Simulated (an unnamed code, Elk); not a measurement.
# BiP (model structure): what the settings do to the optical spectrum

Aim: to see which settings the spectrum of BiP (model structure) depends on. The structure is a model built here, which may or may not match a known phase. It was built so: All As replaced by P and Sb replaced by Bi in the R-3m structure of SbAs. The cell is first relaxed with the unnamed code.

Program: Elk 11.2.3 (patched build). Level of theory: DFT, PBE, all-electron APW+lo, Dirac cores, scalar-relativistic bands, independent-particle optical response without local fields. Results are calculated unless marked as measured.

## Step 1: The structure

It takes space group R-3m (No. 166, trigonal). Conventional cell: a = 3.983 Å, b = 3.983 Å, c = 10.724 Å, α = 90.00°, β = 90.00°, γ = 120.00°. Bi has 6 P at 2.91 Å nearest. P has 6 Bi at 2.91 Å nearest. All As replaced by P and Sb replaced by Bi in the R-3m structure of SbAs. Farther neighbours are not listed.

## Step 2: Relaxation

The structure was built or cut out here, so it is relaxed before any spectrum is computed.

This step: DFT, PBE, plane-wave PAW, default files, scalar-relativistic, relaxation (unnamed code).

File input.yaml:

```yaml
crystal:
  lattice:
    - [1.991686339, 1.1499006423, 3.5745298405]
    - [-1.991686339, 1.1499006423, 3.5745298405]
    - [0.0, -2.2998012895, 3.5745298389]
  atoms:
    - { symbol: Bi, position: [0.5, 0.5, 0.5] }
    - { symbol: P, position: [0.0, 0.0, 0.0] }
kpoints:
  mp_grid: { grid: [7, 7, 7] }
scf:
  occupations: { method: fermi_dirac, width: 0.05 }
hamiltonian:
  xc: pbe
output:
  forces: true
  stress: true
relax:
  f_tol: 0.02
  max_steps: 50
  cell: {}
```

Run with:

```bash
> dft run input.yaml --threads 2 --pin off --max-ram 5120MiB --backend cpu --events-out ev --progress --plain --runs-dir out
```

Numbers of over 12 decimals in the logs are rounded to 6 here.

The log of the run:

```text
Engine: dft, x86_64-unknown-linux-gnu
Pseudopotentials: kind: paw
Pseudopotential: Bi, paw, valence charge 15, recommended cutoff 420 eV (normal), Bi.paw
Pseudopotential: P, paw, valence charge 5, recommended cutoff 420 eV (normal), P.paw
Functional definition: PBE
  parameter kappa = 0.804
  parameter beta = 0.066725
  exchange = pbe_x(kappa = kappa, mu = beta*pi^2/3)
[...]
--- Relaxed structure (4 steps of the walk, 4 accepted, 1 SCFs on fresh bases) ---
  F+E_penalty+E_count = -13152.03004712 eV   max|allowed force component| = 1.696e-29 eV/Å   (the final SCF, on the basis selected at the relaxed cell)
  cell:  # Å, volume = 50.0191 Å³
    - [2.067440, 1.193637, 3.378153]
    - [-2.067440, 1.193637, 3.378153]
    - [0, -2.387274, 3.378153]
  atoms:
    - { symbol: Bi, position: [0.500000, 0.500000, 0.5] }
    - { symbol: P, position: [0, 0, 0] }
[key lines of the parts left out:]
SCF converged after 6 iterations
Free energy (F): -13152.030047 eV
Fermi energy:    10.015219 eV
P = ⅓ Tr σ = 0.0084 GPa (0.084 kbar)
```

Wall time 3.6 s (2 threads of Intel Xeon Platinum 8375C at 2.90GHz (Ice Lake), shared host); peak memory 0.41 GiB; 6.6 s of CPU time.

Step by step:

| step | energy less that of the first step (eV) | largest force component (eV/Å) | pressure (GPa) | volume (Å³) |
| --- | --- | --- | --- | --- |
| 1 | 0.0000 | 0.0000 | 1.00 | 49.12 |
| 2 | -0.0588 | 0.0000 | -0.72 | 50.54 |
| 3 | -0.0599 | 0.0000 | 0.35 | 49.78 |
| 4 | -0.0603 | 0.0000 | 0.00 | 50.02 |
| 5* | -0.0606 | 0.0000 | 0.01 | 50.02 |

Relaxation steps marked * repeat the geometry before them on a plane-wave basis chosen anew for their cell, so energy and pressure can jump there.

Forces are held to the 12 operations that the run works with; a distortion that breaks them can't arise in this run.

| cell as run | before | after | change |
| --- | --- | --- | --- |
| a (Å) | 4.250 | 4.137 | -2.7 % |
| b (Å) | 4.250 | 4.137 | -2.7 % |
| c (Å) | 4.250 | 4.137 | -2.7 % |
| α (°) | 55.88 | 59.97 | +7.3 % |
| β (°) | 55.88 | 59.97 | +7.3 % |
| γ (°) | 55.88 | 59.97 | +7.3 % |
| volume (Å³/atom) | 24.56 | 25.01 | +1.8 % |

Final coordinates:

```
Bi P
1.0
     2.06744    1.19364    3.37815
    -2.06744    1.19364    3.37815
     0.00000   -2.38727    3.37815
Bi P
1 1
Direct
  0.50000 0.50000 0.50000
  0.00000 0.00000 0.00000
```

The relaxation ends with a pressure of 0.01 GPa.

## Step 3: Ground state

First the ground state: is it a metal or has it a gap?

This step: DFT, PBE, all-electron APW+lo, Dirac cores, scalar-relativistic bands, ground state (Elk 11.2.3 (patched build)).

File elk.in:

```
tasks
  0
  120

xctype
  20

nempty
  8

lorbcnd
  .true.

rgkmax
  7.0

swidth
  0.0018375

maxscl
  100

epsengy
  1e-05

sppath
  './'

avec
  3.906894734919 2.255646723937 6.383784004461
  -3.906894734919 2.255646723937 6.383784004461
  0.000000000000 -4.511293456766 6.383784001318

atoms
  2
  'Bi.in'
  1
  0.500000000000 0.500000000000 0.500000000000   0.000 0.000 0.000
  'P.in'
  1
  1.000000000000 1.000000000000 1.000000000000   0.000 0.000 0.000

ngridk
  7 7 7

vkloff
  0.5000 0.5000 0.5000
```

Run with:

```bash
> OMP_NUM_THREADS=2 elk
```

The log of the run:

```text
┌─────────────────────────┐
│ Elk code version 11.2.3 │
└─────────────────────────┘

All units are atomic (Hartree, Bohr, etc.)

┌─────────────────────────────────────────────────┐
│ Ground-state run starting from atomic densities │
└─────────────────────────────────────────────────┘

Lattice vectors :
   3.906894735       2.255646724       6.383784004
  -3.906894735       2.255646724       6.383784004
   0.000000000      -4.511293457       6.383784001

Reciprocal lattice vectors :
  0.8041149984      0.4642560106      0.3280805088
[...]
species : 1 (Bi)
   atom 1                    :    81.08158841     (  0.6688343530E-03)
  species : 2 (P)
   atom 1                    :    13.23192383     (  0.3066159056E-03)
 total in muffin-tins        :    94.31351224
 total calculated charge     :    97.99862127
 total charge                :    98.00000000
 error                       :   0.1378726449E-02

┌──────────────────────────────┐
│ Self-consistent loop stopped │
└──────────────────────────────┘

Warning : core states of species 1 leak from the muffin-tin :   0.6688343530E-03

Warning : core states of species 2 leak from the muffin-tin :   0.3066159056E-03

Wrote STATE.OUT
[key lines of the parts left out:]
total energy                :     -21923.648389537
```

This step gave:

```
total energy           : -21924 Ha
Fermi energy           : 6.705 eV
DOS at the Fermi level : 0.2243 states/eV/cell
```

There are states at the Fermi level within the smearing, so the occupations stay smeared and the carriers get a Drude term.

## Step 4: Independent particles

With the density converged, the vertical transitions are summed over the zone.

This step: DFT, PBE, all-electron APW+lo, Dirac cores, scalar-relativistic bands, independent-particle optical response without local fields (Elk 11.2.3 (patched build)).

Edit elk.in of step 3 so:

```diff
@@ -1,4 +1,10 @@
 tasks
-  0
-  120
+  121
+
+optcomp
+  1 1
+  3 3
+
+intraband
+  .true.
 
@@ -17,9 +23,7 @@
 swidth
-  0.0018375
+  0.0055124
 
-maxscl
-  100
-
-epsengy
-  1e-05
+wplot
+  400 100 0
+  0.0 0.73499
```

Run with:

```bash
> OMP_NUM_THREADS=2 elk
```

The log of the run:

```text
┌─────────────────────────────────┐
│ Elk code version 11.2.3 started │
└─────────────────────────────────┘

Info(readinput): the functional depends on the density's gradient
 muffin-tin radial points multiplied by    2.00000
 (not where nrmtscf is given)

┌────────────────────┐
│ Current task : 121 │
└────────────────────┘

Info(findsymcrys): atomic basis shift (lattice) :
  0.5000000000      0.5000000000      0.5000000000
See GEOMETRY.OUT for new atomic positions

Info(dielectric):
 dielectric tensor written to EPSILON_ij.OUT
 optical conductivity written to SIGMA_ij.OUT
 plasma frequency written to PLASMA_ij.OUT
 for components
  i = 1, j = 1
  i = 3, j = 3

┌──────────────────┐
│ Elk code stopped │
└──────────────────┘
```

Read-outs, printed or worked out from the files:

| Quantity | Value |
| --- | --- |
| Drude plasma energy, first axis | 2.583 eV |

The Im ε has structure finer than the step of the table below, so its rows give means over 0.5 eV, whole bins alone (the curve runs from 0.300 to 20.0 eV). Peaks (eV: height): E ∥ x 0.95: 250; E ∥ z 1.05: 250.

Sum at mesh points, not converged in k. Table of Im ε by photon energy; means over each step:

| photon energy (eV) | E ∥ x | E ∥ z |
| --- | --- | --- |
| 1.0 | 226 | 223 |
| 1.5 | 83.5 | 83.6 |
| 2.0 | 20.6 | 23.0 |
| 2.5 | 10.2 | 10.9 |
| 3.0 | 5.96 | 5.62 |
| 3.5 | 3.72 | 3.71 |
| 4.0 | 2.68 | 2.69 |
| 4.5 | 1.87 | 1.72 |
| 5.0 | 1.66 | 1.76 |
| 5.5 | 2.89 | 2.90 |
| 6.0 | 3.83 | 3.90 |
| 6.5 | 5.36 | 4.85 |
| 7.0 | 4.90 | 5.30 |
| 7.5 | 4.91 | 4.87 |
| 8.0 | 2.73 | 2.72 |
| 8.5 | 2.27 | 2.33 |
| 9.0 | 1.75 | 1.73 |
| 9.5 | 1.54 | 1.37 |
| 10.0 | 1.09 | 1.17 |
| 10.5 | 1.03 | 1.15 |
| 11.0 | 1.00 | 0.956 |
| 11.5 | 0.931 | 0.847 |
| 12.0 | 0.614 | 0.587 |
| 12.5 | 0.572 | 0.594 |
| 13.0 | 0.887 | 0.906 |
| 13.5 | 0.665 | 0.673 |
| 14.0 | 0.374 | 0.375 |
| 14.5 | 0.289 | 0.295 |
| 15.0 | 0.479 | 0.467 |
| 15.5 | 0.458 | 0.431 |
| 16.0 | 0.264 | 0.263 |
| 16.5 | 0.269 | 0.252 |
| 17.0 | 0.303 | 0.319 |
| 17.5 | 0.223 | 0.271 |
| 18.0 | 0.172 | 0.181 |
| 18.5 | 0.178 | 0.149 |
| 19.0 | 0.134 | 0.110 |
| 19.5 | 0.0889 | 0.0981 |

## Step 5: Broadening, 0.05 eV

In Elk the same width broadens the lines, damps the carriers and smears the Fermi surface, so the Drude weight can move with it.

Edit elk.in of step 4 so:

```diff
@@ -23,3 +23,3 @@
 swidth
-  0.0055124
+  0.0018375
```

Run with:

```bash
> OMP_NUM_THREADS=2 elk
```

The log of the run:

```text
┌─────────────────────────────────┐
│ Elk code version 11.2.3 started │
└─────────────────────────────────┘

Info(readinput): the functional depends on the density's gradient
 muffin-tin radial points multiplied by    2.00000
 (not where nrmtscf is given)

┌────────────────────┐
│ Current task : 121 │
└────────────────────┘

Info(findsymcrys): atomic basis shift (lattice) :
  0.5000000000      0.5000000000      0.5000000000
See GEOMETRY.OUT for new atomic positions

Info(dielectric):
 dielectric tensor written to EPSILON_ij.OUT
 optical conductivity written to SIGMA_ij.OUT
 plasma frequency written to PLASMA_ij.OUT
 for components
  i = 1, j = 1
  i = 3, j = 3

┌──────────────────┐
│ Elk code stopped │
└──────────────────┘
```

This step gave:

- Drude plasma energy, first axis: 0.5238 eV

The Im ε, E ∥ x has structure finer than the step of the table below, so its rows give means over 1 eV, whole bins alone (the curve runs from 0.300 to 20.0 eV). Peaks (eV: height): base run 1.0: 250; broadening, 0.05 eV 0.7: 346, 0.9: 408, 1.1: 516, 1.4: 133.

The runs together, line E ∥ x. Im ε, E ∥ x against photon energy; means over each step:

| photon energy (eV) | base run | broadening, 0.05 eV |
| --- | --- | --- |
| 1 | 178 | 204 |
| 2 | 28.0 | 21.1 |
| 3 | 6.07 | 4.25 |
| 4 | 2.71 | 2.05 |
| 5 | 1.89 | 1.37 |
| 6 | 4.17 | 4.43 |
| 7 | 5.11 | 5.18 |
| 8 | 3.00 | 2.87 |
| 9 | 1.78 | 1.69 |
| 10 | 1.18 | 1.11 |
| 11 | 1.01 | 0.997 |
| 12 | 0.668 | 0.614 |
| 13 | 0.774 | 0.781 |
| 14 | 0.403 | 0.353 |
| 15 | 0.443 | 0.446 |
| 16 | 0.291 | 0.254 |
| 17 | 0.283 | 0.279 |
| 18 | 0.183 | 0.168 |
| 19 | 0.135 | 0.125 |

The Drude plasma energy along the first axis goes from 2.58 to 0.524 eV.

## Step 6: Ground state for the next step

The same ground state, with the settings of the next step.

This step: DFT, PBE, all-electron APW+lo, Dirac cores, scalar-relativistic bands, ground state (Elk 11.2.3 (patched build)).

Edit elk.in of step 5 so:

```diff
@@ -1,10 +1,4 @@
 tasks
-  121
-
-optcomp
-  1 1
-  3 3
-
-intraband
-  .true.
+  1
+  120
 
@@ -14,3 +8,3 @@
 nempty
-  8
+  24
 
@@ -25,5 +19,7 @@
 
-wplot
-  400 100 0
-  0.0 0.73499
+maxscl
+  100
+
+epsengy
+  1e-05
```

Run with:

```bash
> OMP_NUM_THREADS=2 elk
```

The log of the run:

```text
  :     -38601.048290827
 nuclear-nuclear             :     -1598.2743387968
 electron-nuclear            :     -52407.789215493
 Hartree                     :      6914.6916965367
 Madelung                    :     -27790.847712339
 xc potential                :     -551.86280416227
 exchange                    :     -416.19820195960
 correlation                 :     -5.717825
 electron entropic           :    -0.71505988377822E-04
 total energy                :     -21923.648389564

Density of states at Fermi energy :    6.102505123
[...]
species : 1 (Bi)
   atom 1                    :    81.08158841     (  0.6688343521E-03)
  species : 2 (P)
   atom 1                    :    13.23192383     (  0.3066159050E-03)
 total in muffin-tins        :    94.31351224
 total calculated charge     :    97.99862127
 total charge                :    98.00000000
 error                       :   0.1378726447E-02

┌──────────────────────────────┐
│ Self-consistent loop stopped │
└──────────────────────────────┘

Warning : core states of species 1 leak from the muffin-tin :   0.6688343521E-03

Warning : core states of species 2 leak from the muffin-tin :   0.3066159050E-03

Wrote STATE.OUT
```

## Step 7: More empty states

How many empty bands does the window need?

This step: DFT, PBE, all-electron APW+lo, Dirac cores, scalar-relativistic bands, independent-particle optical response without local fields (Elk 11.2.3 (patched build)).

Edit elk.in of step 6 so:

```diff
@@ -1,4 +1,10 @@
 tasks
-  1
-  120
+  121
+
+optcomp
+  1 1
+  3 3
+
+intraband
+  .true.
 
@@ -17,9 +23,7 @@
 swidth
-  0.0018375
+  0.0055124
 
-maxscl
-  100
-
-epsengy
-  1e-05
+wplot
+  400 100 0
+  0.0 1.46997
```

Run with:

```bash
> OMP_NUM_THREADS=2 elk
```

The log of the run:

```text
┌─────────────────────────────────┐
│ Elk code version 11.2.3 started │
└─────────────────────────────────┘

Info(readinput): the functional depends on the density's gradient
 muffin-tin radial points multiplied by    2.00000
 (not where nrmtscf is given)

┌────────────────────┐
│ Current task : 121 │
└────────────────────┘

Info(findsymcrys): atomic basis shift (lattice) :
  0.5000000000      0.5000000000      0.5000000000
See GEOMETRY.OUT for new atomic positions

Info(dielectric):
 dielectric tensor written to EPSILON_ij.OUT
 optical conductivity written to SIGMA_ij.OUT
 plasma frequency written to PLASMA_ij.OUT
 for components
  i = 1, j = 1
  i = 3, j = 3

┌──────────────────┐
│ Elk code stopped │
└──────────────────┘
```

Numbers from this step:

```
centre of weight of the strongest loss peak in the window : 17.06 eV
Drude plasma energy, first axis                           : 2.583 eV
```

The runs together, line E ∥ x. Table of Im ε, E ∥ x by photon energy; read off at these points:

| photon energy (eV) | base run | more empty states |
| --- | --- | --- |
| 0.50 | 97.2 | 97.2 |
| 0.90 | 249 | 249 |
| 1.00 | 247 | 247 |
| 1.50 | 87.8 | 87.8 |
| 2.00 | 19.4 | 19.4 |
| 2.50 | 9.64 | 9.64 |
| 3.00 | 5.73 | 5.73 |
| 3.50 | 3.63 | 3.63 |
| 4.00 | 2.84 | 2.84 |
| 4.50 | 1.91 | 1.91 |
| 5.00 | 1.52 | 1.52 |
| 5.50 | 2.87 | 2.87 |
| 6.00 | 3.95 | 3.95 |
| 6.50 | 5.71 | 5.71 |
| 7.00 | 4.51 | 4.51 |
| 7.50 | 5.06 | 5.06 |
| 8.00 | 2.52 | 2.52 |
| 8.50 | 2.21 | 2.21 |
| 9.00 | 1.77 | 1.77 |
| 9.50 | 1.65 | 1.65 |
| 10.00 | 1.05 | 1.05 |
| 10.50 | 0.972 | 0.972 |
| 11.00 | 0.980 | 0.981 |
| 11.50 | 1.01 | 1.01 |
| 12.00 | 0.586 | 0.586 |
| 12.50 | 0.575 | 0.575 |
| 13.00 | 0.981 | 0.981 |
| 13.50 | 0.650 | 0.651 |
| 14.00 | 0.358 | 0.359 |
| 14.50 | 0.282 | 0.283 |
| 15.00 | 0.475 | 0.475 |
| 15.50 | 0.470 | 0.470 |
| 16.00 | 0.253 | 0.253 |
| 16.50 | 0.262 | 0.262 |
| 17.00 | 0.303 | 0.304 |
| 17.50 | 0.221 | 0.222 |
| 18.00 | 0.163 | 0.164 |
| 18.50 | 0.192 | 0.192 |
| 19.00 | 0.134 | 0.134 |
| 19.50 | 0.0844 | 0.0849 |

The Drude plasma energy along the first axis stays at 2.58 eV.

## Step 8: Runs side by side

The runs compared:

| no. | run | Drude plasma energy, first axis (eV) |
| --- | --- | --- |
| 1 | independent particles | 2.583 |
| 2 | broadening, 0.05 eV | 0.5238 |
| 3 | more empty states | 2.583 |

## Step 9: Summary of results

```
Drude plasma energy, first axis : 2.58 eV
```

The Drude plasma energy along the first axis moves most in “broadening, 0.05 eV” (-80 %). It changes by under 1 % in “more empty states”. Along x the bare Drude plasma energy is 2.6 eV; Re ε first rises through zero at 0.22 eV, far lower, because interband transitions screen the carriers. Im ε is 275 there, so the loss peak at that energy is weak. Across the runs of step 8 the Drude plasma energy, first axis runs from 0.524 eV (broadening, 0.05 eV) to 2.58 eV (more empty states). The carriers' damping of 0.15 eV is typed, not computed; at 0.8 eV the carriers give 1 % of Im ε along the first axis; the rest comes from the sum over bands, which at low energy also holds close bands and the noise of the mesh. Spin-orbit coupling is left out although heavy atoms are present. The curves end at 20 eV, about where the summed bands run out. In the base run the sum runs over mesh points 0.27 Å⁻¹ apart with no interpolation, so peaks are partly noise of the mesh, and the Drude plasma energy, a sum over the Fermi surface, isn't converged. Besides steps told in other documents, this task had 1 run with a known fault of program or setting; those not told in a step above aren't shown.

[Machine, clock and banner lines and Python warnings are left out of the logs.]

[Logs are printed without paths, hosts, clocks, repeated set-up lines and the standing remarks that a program may print on its own settings, such as how far it seeks lower states.]

[Hosts, paths, dates, database ids (printed as entryN), source tags and the programs' standing remarks are cut or masked in the printed files.]
